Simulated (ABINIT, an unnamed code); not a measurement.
# ZrS2 (P-3m1): zone-centre phonons

Aim: the zone-centre modes of ZrS2 (P-3m1).

Calculated with ABINIT 10.8.3; DFT LDA, scalar-relativistic, plane waves, PseudoDojo norm-conserving pseudopotentials.

### Step 1. The structure

The structure is trigonal, space group P-3m1 (No. 164). Conventional cell: a = 3.595 Å, b = 3.595 Å, c = 5.653 Å, α = 90.00°, β = 90.00°, γ = 120.00°. Nearest to Zr lie 6 S at 2.53 Å. Nearest to S lie 3 Zr at 2.53 Å. Farther neighbours and most contacts between anions are not listed.

### Step 2. Relaxation

The harmonic expansion needs vanishing forces, and a free crystal bears no stress, so cell and atoms are brought to rest. Stress is more sensitive to the basis than forces are: the last 3 Ha under the cutoff are smoothed with ecutsm, and the cutoff is raised above that of the later runs.

The starting cell comes from a relaxation made beforehand in the unnamed code (LDA, PseudoDojo NC).

File relax.abi:

```
# relaxation
ionmov 2
optcell 2
dilatmx 1.08
ntime 40
tolmxf 1.0d-05
tolvrs 1.0d-14
prtwf 0
prtden 0
chksymtnons 0

# basis, mesh and filling
ecut 36.0
ecutsm 3.0
ngkpt 12 12 6
nshiftk 1
shiftk 0.0 0.0 0.0
istwfk *1
occopt 1
nband 12
nstep 100
diemac 9.0
prtebands 0
prtgsr 0
useylm 1

# cell and atoms
acell 6.793323238 6.793323238 10.68277723
rprim 
    1.0 0.0 0.0
    -0.5 0.8660254038 0.0
    0.0 0.0 1.0
ntypat 2
znucl 40 16
natom 3
typat 1 2 2
xred 
    0.0 0.0 0.0
    2/3 1/3 0.7430245816
    1/3 2/3 0.2569754184
pp_dirpath "./pseudo"
pseudos "Zr.upf, S.upf"
```

On the command line:

```bash
$ OMP_NUM_THREADS=1 mpirun -n 4 abinit relax.abi > relax.log
```

Numbers of over 12 decimals in the logs are rounded to 6 here.

relax.abo, the main output file:

```text
[banners, grids, parts of the stress and lines that vanish by symmetry left out]
- input  file    -> relax.abi
- output file    -> relax.abo
- root for input  files -> relaxi
[...]
Symmetries : space group P-3 m 1 (#164); Bravais hP (primitive hexag.)
[...]
mpw =        5572          nfft =      102400          nkpt =         100
[...]
== DATASET  1 ==================================================================
[...]
cutoff_energies: {ecut:  36.0, pawecutdg:  -1.0, }
[...]
ETOT  1  -72.875707759568    -7.288E+01 6.348E-02 2.360E+02
 ETOT  2  -72.921646773502    -4.594E-02 4.460E-03 5.462E+02
 ETOT  3  -72.973533727212    -5.189E-02 9.880E-03 1.419E+01
 ETOT  4  -72.974789258283    -1.256E-03 5.290E-04 3.115E-01
 ETOT  5  -72.974844996975    -5.574E-05 2.881E-04 2.645E-02
[...]
At SCF step   25       vres2   =  2.71E-16 < tolvrs=  1.00E-14 =>converged.
[...]
sigma(1 1)= -8.13618679E-07  sigma(3 2)=  0.00000000E+00
  sigma(2 2)= -8.13618850E-07  sigma(3 1)=  0.00000000E+00
  sigma(3 3)=  6.73846095E-08  sigma(2 1)=  0.00000000E+00
[...]
convergence: {deltae:  3.794E-12, res2:  2.712E-16, residm:  6.220E-16, diffor: null, }
etotal    :  -7.29748542E+01
[...]
ETOT  1  -72.974853991692    -7.297E+01 1.503E-10 4.707E-03
[...]
At SCF step   12       vres2   =  3.93E-15 < tolvrs=  1.00E-14 =>converged.
[...]
sigma(1 1)= -6.11646762E-07  sigma(3 2)=  0.00000000E+00
  sigma(2 2)= -6.11646933E-07  sigma(3 1)=  0.00000000E+00
  sigma(3 3)=  1.70698922E-07  sigma(2 1)=  0.00000000E+00
[...]
convergence: {deltae: -6.821E-13, res2:  3.934E-15, residm:  4.486E-16, diffor: null, }
etotal    :  -7.29748543E+01
[...]
ETOT  1  -72.974851515018    -7.297E+01 3.517E-03 5.017E-02
[...]
At SCF step   14       vres2   =  1.03E-15 < tolvrs=  1.00E-14 =>converged.
[...]
sigma(1 1)=  4.28099752E-08  sigma(3 2)=  0.00000000E+00
  sigma(2 2)=  4.28098041E-08  sigma(3 1)=  0.00000000E+00
  sigma(3 3)=  4.07011590E-07  sigma(2 1)=  0.00000000E+00
[...]
convergence: {deltae:  2.700E-13, res2:  1.029E-15, residm:  1.122E-15, diffor: null, }
etotal    :  -7.29748543E+01
[...]
ETOT  1  -72.974854257399    -7.297E+01 2.726E-08 4.729E-04
[...]
At SCF step   11       vres2   =  6.40E-15 < tolvrs=  1.00E-14 =>converged.
[...]
sigma(1 1)=  1.01226567E-07  sigma(3 2)=  0.00000000E+00
  sigma(2 2)=  1.01226396E-07  sigma(3 1)=  0.00000000E+00
  sigma(3 3)=  3.36607941E-07  sigma(2 1)=  0.00000000E+00
[...]
convergence: {deltae:  8.811E-13, res2:  6.404E-15, residm:  1.665E-16, diffor: null, }
etotal    :  -7.29748543E+01
[...]
ETOT  1  -72.974854286131    -7.297E+01 3.005E-10 3.315E-05
[...]
ETOT  9  -72.974854291393    -2.984E-13 6.634E-16 1.159E-14
 ETOT 10  -72.974854291394    -2.984E-13 2.274E-16 5.650E-15
 At SCF step   10       vres2   =  5.65E-15 < tolvrs=  1.00E-14 =>converged.
[...]
sigma(1 1)=  7.63524078E-08  sigma(3 2)=  0.00000000E+00
  sigma(2 2)=  7.63522368E-08  sigma(3 1)=  0.00000000E+00
  sigma(3 3)=  2.69972447E-08  sigma(2 1)=  0.00000000E+00
[...]
convergence: {deltae: -2.984E-13, res2:  5.650E-15, residm:  2.274E-16, diffor: null, }
etotal    :  -7.29748543E+01
[...]
At Broyd/MD step   5, gradients are converged :
[...]
sigma(1 1)=  7.63524078E-08  sigma(3 2)=  0.00000000E+00
  sigma(2 2)=  7.63522368E-08  sigma(3 1)=  0.00000000E+00
  sigma(3 3)=  2.69972447E-08  sigma(2 1)=  0.00000000E+00
[...]
- sigma(1 1)=  2.24636539E-03  sigma(3 2)=  0.00000000E+00
- sigma(2 2)=  2.24636036E-03  sigma(3 1)=  0.00000000E+00
- sigma(3 3)=  7.94286361E-04  sigma(2 1)=  0.00000000E+00
[...]
fcart     -0.0000000000E+00 -0.0000000000E+00 -0.0000000000E+00
           strten      7.6352407818E-08  7.6352236764E-08  2.6997244673E-08
================================================================================

[key lines of the parts left out:]
pressure_GPa:  -1.7623E-03
Total energy (etotal) [Ha]= -7.29748542913938E+01
```

Run time: 5.9 min. Hardware: 4 MPI ranks of Arm Neoverse V1, shared host; 24 min of CPU time.

Little changed from the start: no atom moved by 0.005 Å and no cell edge by 0.1 %.

This step gave:

* volume per atom: 21.09 Å³
* pressure: -0.001762 GPa

### Step 3. Self-consistent run for the response

The response is built on these wavefunctions, so the potential is converged far more tightly than an energy would need. The mesh is shifted off Γ, since shifted meshes converge sums over the zone faster.

File gs.abi:

```
# ground state
tolvrs 1.0d-16
prtden 1
prtwf 1

# basis, mesh and filling
ecut 29.0
ngkpt 12 12 6
nshiftk 1
shiftk 0.0 0.0 0.5
istwfk *1
occopt 1
nband 12
nstep 100
diemac 9.0
prtebands 0
prtgsr 0
useylm 1

# cell and atoms
acell 6.794386606 6.794386606 10.68182653
rprim 
    1.0 0.0 0.0
    -0.5 0.8660254038 0.0
    0.0 0.0 1.0
ntypat 2
znucl 40 16
natom 3
typat 1 2 2
xred 
    0.0 0.0 0.0
    2/3 1/3 0.7430502583
    1/3 2/3 0.2569497417
pp_dirpath "./pseudo"
pseudos "Zr.upf, S.upf"
```

On the command line:

```bash
$ OMP_NUM_THREADS=1 mpirun -n 4 abinit gs.abi > gs.log
```

gs.abo, the main output file:

```text
[banners, grids, parts of the stress and lines that vanish by symmetry left out]
- input  file    -> gs.abi
- output file    -> gs.abo
- root for input  files -> gsi
[...]
Symmetries : space group P-3 m 1 (#164); Bravais hP (primitive hexag.)
[...]
mpw =        3212          nfft =       69984          nkpt =          93
[...]
== DATASET  1 ==================================================================
[...]
cutoff_energies: {ecut:  29.0, pawecutdg:  -1.0, }
[...]
ETOT  1  -72.883532199179    -7.288E+01 6.322E-02 1.617E+02
 ETOT  2  -72.923467937205    -3.994E-02 4.103E-03 3.550E+02
 ETOT  3  -72.973304373734    -4.984E-02 3.130E-03 1.084E+01
 ETOT  4  -72.974610155674    -1.306E-03 1.415E-04 1.854E-01
 ETOT  5  -72.974658257958    -4.810E-05 5.762E-05 9.298E-03
[...]
ETOT 29  -72.974664874426    -1.137E-13 1.436E-19 2.029E-16
 ETOT 30  -72.974664874427    -1.023E-12 3.500E-20 2.300E-17
 At SCF step   30       vres2   =  2.30E-17 < tolvrs=  1.00E-16 =>converged.
[...]
sigma(1 1)=  5.99013500E-06  sigma(3 2)=  0.00000000E+00
  sigma(2 2)=  5.99013483E-06  sigma(3 1)=  0.00000000E+00
  sigma(3 3)=  5.97522041E-06  sigma(2 1)=  0.00000000E+00
[...]
convergence: {deltae: -1.023E-12, res2:  2.300E-17, residm:  3.500E-20, diffor: null, }
etotal    :  -7.29746649E+01
[...]
sigma(1 1)=  5.99013500E-06  sigma(3 2)=  0.00000000E+00
  sigma(2 2)=  5.99013483E-06  sigma(3 1)=  0.00000000E+00
  sigma(3 3)=  5.97522041E-06  sigma(2 1)=  0.00000000E+00
[...]
- sigma(1 1)=  1.76235856E-01  sigma(3 2)=  0.00000000E+00
- sigma(2 2)=  1.76235851E-01  sigma(3 1)=  0.00000000E+00
- sigma(3 3)=  1.75797054E-01  sigma(2 1)=  0.00000000E+00
[...]
fcart      5.2840585016E-29  3.0507525983E-29 -0.0000000000E+00
           strten      5.9901350026E-06  5.9901348313E-06  5.9752204082E-06
================================================================================

[key lines of the parts left out:]
pressure_GPa:  -1.7609E-01
```

Run time: 82 s. Hardware: 4 MPI ranks.

This step gave:

```yaml
pressure: -0.1761 GPa
```

The cell stands at -0.18 GPa: the relaxation ran with a smoothed and higher cutoff and on another k mesh.

### Step 4. The gap at rest

Empty bands on the ground state's density check that the gap assumed so far is there in this cell.

File gap.abi:

```
# empty bands on the ground state's density
iscf -2
getden_filepath "gso_DEN"
tolwfr 1.0d-12
nbdbuf 2
prtwf 0

# basis, mesh and filling
ecut 29.0
ngkpt 12 12 6
nshiftk 1
shiftk 0.0 0.0 0.0
istwfk *1
occopt 1
nband 16
nstep 100
diemac 9.0
prtebands 0
prtgsr 0
useylm 1

# cell and atoms
acell 6.794386606 6.794386606 10.68182653
rprim 
    1.0 0.0 0.0
    -0.5 0.8660254038 0.0
    0.0 0.0 1.0
ntypat 2
znucl 40 16
natom 3
typat 1 2 2
xred 
    0.0 0.0 0.0
    2/3 1/3 0.7430502583
    1/3 2/3 0.2569497417
pp_dirpath "./pseudo"
pseudos "Zr.upf, S.upf"
```

On the command line:

```bash
$ OMP_NUM_THREADS=1 mpirun -n 4 abinit gap.abi > gap.log
```

gap.abo, the main output file:

```text
[banners, grids, parts of the stress and lines that vanish by symmetry left out]
- input  file    -> gap.abi
- output file    -> gap.abo
- root for input  files -> gapi
[...]
Symmetries : space group P-3 m 1 (#164); Bravais hP (primitive hexag.)
[...]
mpw =        3211          nfft =       69984          nkpt =         100
[...]
== DATASET  1 ==================================================================
[...]
cutoff_energies: {ecut:  29.0, pawecutdg:  -1.0, }
[...]
-outvars: echo values of variables after computation
            acell      6.7943866060E+00  6.7943866060E+00  1.0681826530E+01 Bohr
================================================================================
```

Elapsed: 33 s, on 4 MPI ranks.

This step gave:

* gap on the k-mesh: 0.4596 eV

In this cell the gap on the mesh is 0.46 eV, indirect (smallest direct 1.3 eV), so fixed occupations hold.

### Step 5. Zone-centre response

The derivative of the wavefunctions by k comes first, since the response to a field is built on it; then the field and the displacements that symmetry doesn't supply are solved at q = 0.

It reads the wavefunctions written in step 3.

File dfpt_gamma.abi:

```
ndtset 2

# common to the responses
getwfk_filepath "gso_WFK"
kptopt 2
nqpt 1
qpt 0.0 0.0 0.0
asr 0
chneut 0

# d/dk
rfelfd1 2
rfdir1 1 1 1
iscf1 -3
tolwfr1 1.0d-20

# displacements, field
rfphon2 1
rfatpol2 1 3
rfdir2 1 1 1
rfelfd2 3
getddk2 1
tolvrs2 1.0d-10
prtwf2 0

# basis, mesh and filling
ecut 29.0
ngkpt 12 12 6
nshiftk 1
shiftk 0.0 0.0 0.5
istwfk *1
occopt 1
nband 12
nstep 100
diemac 9.0
prtebands 0
prtgsr 0
useylm 1

# cell and atoms
acell 6.794386606 6.794386606 10.68182653
rprim 
    1.0 0.0 0.0
    -0.5 0.8660254038 0.0
    0.0 0.0 1.0
ntypat 2
znucl 40 16
natom 3
typat 1 2 2
xred 
    0.0 0.0 0.0
    2/3 1/3 0.7430502583
    1/3 2/3 0.2569497417
pp_dirpath "./pseudo"
pseudos "Zr.upf, S.upf"
```

On the command line:

```bash
$ OMP_NUM_THREADS=1 mpirun -n 4 abinit dfpt_gamma.abi > dfpt_gamma.log
```

dfpt_gamma.abo, the main output file:

```text
[banners, grids, parts of the stress and lines that vanish by symmetry left out]
- input  file    -> dfpt_gamma.abi
- output file    -> dfpt_gamma.abo
- root for input  files -> dfpt_gammai
[...]
DATASET    1 : space group P-3 m 1 (#164); Bravais hP (primitive hexag.)
[...]
nfft =       69984          nkpt =         432
[...]
DATASET    2 : space group P-3 m 1 (#164); Bravais hP (primitive hexag.)
[...]
nfft =       69984          nkpt =         432
[...]
== DATASET  1 ==================================================================
[...]
cutoff_energies: {ecut:  29.0, pawecutdg:  -1.0, }
[...]
- 16.00000   6.00000  180309                  znucl, zion, pspdat
[...]
Perturbation : derivative vs k along direction   1
[...]
-ETOT  1  -25.722419977378     -2.572E+01 5.768E-01 0.000E+00
 ETOT  2  -26.270874800456     -5.485E-01 1.535E-01 0.000E+00
 ETOT  3  -26.320359374571     -4.948E-02 2.682E-02 0.000E+00
 ETOT  4  -26.327209471558     -6.850E-03 8.956E-03 0.000E+00
 ETOT  5  -26.328352289196     -1.143E-03 1.899E-03 0.000E+00
[...]
At SCF step   36   max residual=  1.00E-20 < tolwfr=  1.00E-20 =>converged.
[...]
Perturbation : derivative vs k along direction   2
[...]
-ETOT  1  -25.727358362415     -2.573E+01 6.938E-01 0.000E+00
[...]
At SCF step   34   max residual=  1.00E-20 < tolwfr=  1.00E-20 =>converged.
[...]
Perturbation : derivative vs k along direction   3
[...]
-ETOT  1  -7.856624     -7.857E+00 8.407E-02 0.000E+00
[...]
At SCF step   32   max residual=  9.99E-21 < tolwfr=  1.00E-20 =>converged.
[...]
1        1       2.4923251840   -0.0000000000
     1        2      -0.8633667695   -0.0000000000
     1        3       0.0000000000    0.0000000000
     2        1      -0.8633667695   -0.0000000000
     2        2       1.4953951104    0.0000000000
     2        3       0.0000000000    0.0000000000
     3        1       0.0000000000    0.0000000000
     3        2       0.0000000000    0.0000000000
     3        3       1.3036484055    0.0000000000
[...]
== DATASET  2 ==================================================================
[...]
cutoff_energies: {ecut:  29.0, pawecutdg:  -1.0, }
[...]
Perturbation : displacement of atom   1   along direction   1
[...]
-ETOT  1   5.247233     -1.931E+03 8.951E+00 4.901E+02
[...]
At SCF step   19       vres2   =  5.55E-11 < tolvrs=  1.00E-10 =>converged.
[...]
Perturbation : displacement of atom   1   along direction   3
[...]
-ETOT  1   26.682994748404     -5.153E+03 2.071E+01 8.194E+03
[...]
At SCF step   16       vres2   =  2.13E-11 < tolvrs=  1.00E-10 =>converged.
[...]
Perturbation : displacement of atom   2   along direction   1
[...]
-ETOT  1   3.779854     -3.201E+02 9.973E-01 1.262E+03
[...]
At SCF step   18       vres2   =  3.67E-11 < tolvrs=  1.00E-10 =>converged.
[...]
Perturbation : displacement of atom   2   along direction   3
[...]
-ETOT  1   15.732532361155     -8.735E+02 1.917E+00 1.768E+04
[...]
At SCF step   20       vres2   =  8.88E-12 < tolvrs=  1.00E-10 =>converged.
[...]
Perturbation : homogeneous electric field along direction   1
[...]
-ETOT  1  -426.30642951417     -4.263E+02 1.985E+02 6.433E+04
[...]
At SCF step   20       vres2   =  3.69E-11 < tolvrs=  1.00E-10 =>converged.
[...]
Perturbation : homogeneous electric field along direction   3
[...]
-ETOT  1   10.658844504909      1.066E+01 4.197E+01 4.948E+05
[...]
ETOT 22  -76.172575045901     -6.111E-13 1.080E-12 1.358E-10
 ETOT 23  -76.172575045901      5.400E-13 3.014E-13 6.599E-11
 At SCF step   23       vres2   =  6.60E-11 < tolvrs=  1.00E-10 =>converged.
[...]
Dielectric tensor, in cartesian coordinates,
[...]
1    5   1    5        13.3901198584        -0.0000000000
   1    5   2    5        -0.0000000000        -0.0000000000
   1    5   3    5        -0.0000000000        -0.0000000000
   2    5   1    5        -0.0000000000        -0.0000000000
   2    5   2    5        13.3901198589        -0.0000000000
   2    5   3    5        -0.0000000000        -0.0000000000
   3    5   1    5        -0.0000000000        -0.0000000000
   3    5   2    5        -0.0000000000        -0.0000000000
   3    5   3    5         7.4783311229        -0.0000000000
  Effective charges, in cartesian coordinates,
[...]
1    1   1    5         7.0933337370         0.0000000000
   2    1   1    5         0.0000000000         0.0000000000
   3    1   1    5         0.0000000000         0.0000000000
   1    2   1    5        -3.5545647885         0.0000000000
   2    2   1    5         0.0000000000         0.0000000000
[...]
Effective charges, in cartesian coordinates,
[...]
2    5   1    3         0.0000000000         0.0000000000
   3    5   1    3         0.0000000000         0.0000000000
   1    5   2    3        -0.0000000000         0.0000000000
   2    5   2    3        -3.5545642272         0.0000000000
   3    5   2    3         0.0000000000         0.0000000000
   1    5   3    3         0.0000000000         0.0000000000
   2    5   3    3         0.0000000000         0.0000000000
   3    5   3    3        -1.1108869058         0.0000000000
  Phonon wavevector (reduced coordinates) :  0.00000  0.00000  0.00000
 Phonon energies in Hartree :
[...]
Phonon frequencies in cm-1    :
-  2.656437E-01  2.656445E-01  3.454472E-01  1.653636E+02  1.653636E+02
-  2.553042E+02  2.553042E+02  3.209448E+02  3.262743E+02
  Phonon at Gamma, with non-analyticity in the
[...]
Phonon energies in Hartree :
[...]
Phonon frequencies in cm-1    :
-  2.656437E-01  3.079263E-01  3.454472E-01  1.653636E+02  2.553042E+02
-  2.553042E+02  3.209448E+02  3.242493E+02  3.262743E+02
  Phonon at Gamma, with non-analyticity in the
[...]
Phonon energies in Hartree :
[...]
Phonon frequencies in cm-1    :
-  2.656445E-01  3.079256E-01  3.454472E-01  1.653636E+02  2.553042E+02
-  2.553042E+02  3.209448E+02  3.242493E+02  3.262743E+02
  Phonon at Gamma, with non-analyticity in the
[...]
Phonon energies in Hartree :
[...]
Phonon frequencies in cm-1    :
-  2.656437E-01  2.656445E-01  3.468582E-01  1.653636E+02  1.653636E+02
-  2.553042E+02  2.553042E+02  3.209448E+02  3.465415E+02
[...]
fcart2     0.0000000000E+00  0.0000000000E+00  0.0000000000E+00
           strten2     0.0000000000E+00  0.0000000000E+00  0.0000000000E+00
================================================================================
```

Elapsed: 34 min, on 4 MPI ranks.

Numbers from this step:

- miss of the charge sum rule: 0.01580 e
- largest acoustic frequency at the zone centre before the sum rule: 0.35 cm⁻¹
- highest optical zone-centre mode (no LO-TO term): 326.3 cm⁻¹
- lowest optical zone-centre mode: 165.4 cm⁻¹
- mean high-frequency dielectric constant: 11.42
- largest Born charge in size (third of the trace): 5.470 e

Born charge (rows field, columns displacement), before the sum rule (e), principal values of the symmetric part by kind of site:

| atom | atoms with these values | low | middle | high | mean |
| --- | --- | --- | --- | --- | --- |
| Zr1 | 1 | 2.22 | 7.09 | 7.09 | 5.47 |
| S2 | 2 | -3.55 | -3.55 | -1.11 | -2.74 |

In full for S2:

```
-3.55  0.00  0.00
 0.00 -3.55  0.00
 0.00  0.00 -1.11
```

High-frequency dielectric tensor:

```
13.39  0.00  0.00
 0.00 13.39  0.00
 0.00  0.00  7.48
```

The acoustic modes at Γ come out as far as 0.3 cm⁻¹ from zero, where they should vanish, a small numerical error; the Born charges miss their sum rule by 0.016 e, which is good.

(Part 1 of 3 ends here.)

[Host names and launcher messages were left out of these logs when they were recorded.]

[Logs are printed without paths, hosts, clocks, repeated set-up lines and the standing remarks that a program may print on its own settings, such as how far it seeks lower states.]

[Hosts, paths, dates, database ids (printed as entryN), source tags and the programs' standing remarks are cut or masked in the printed files.]
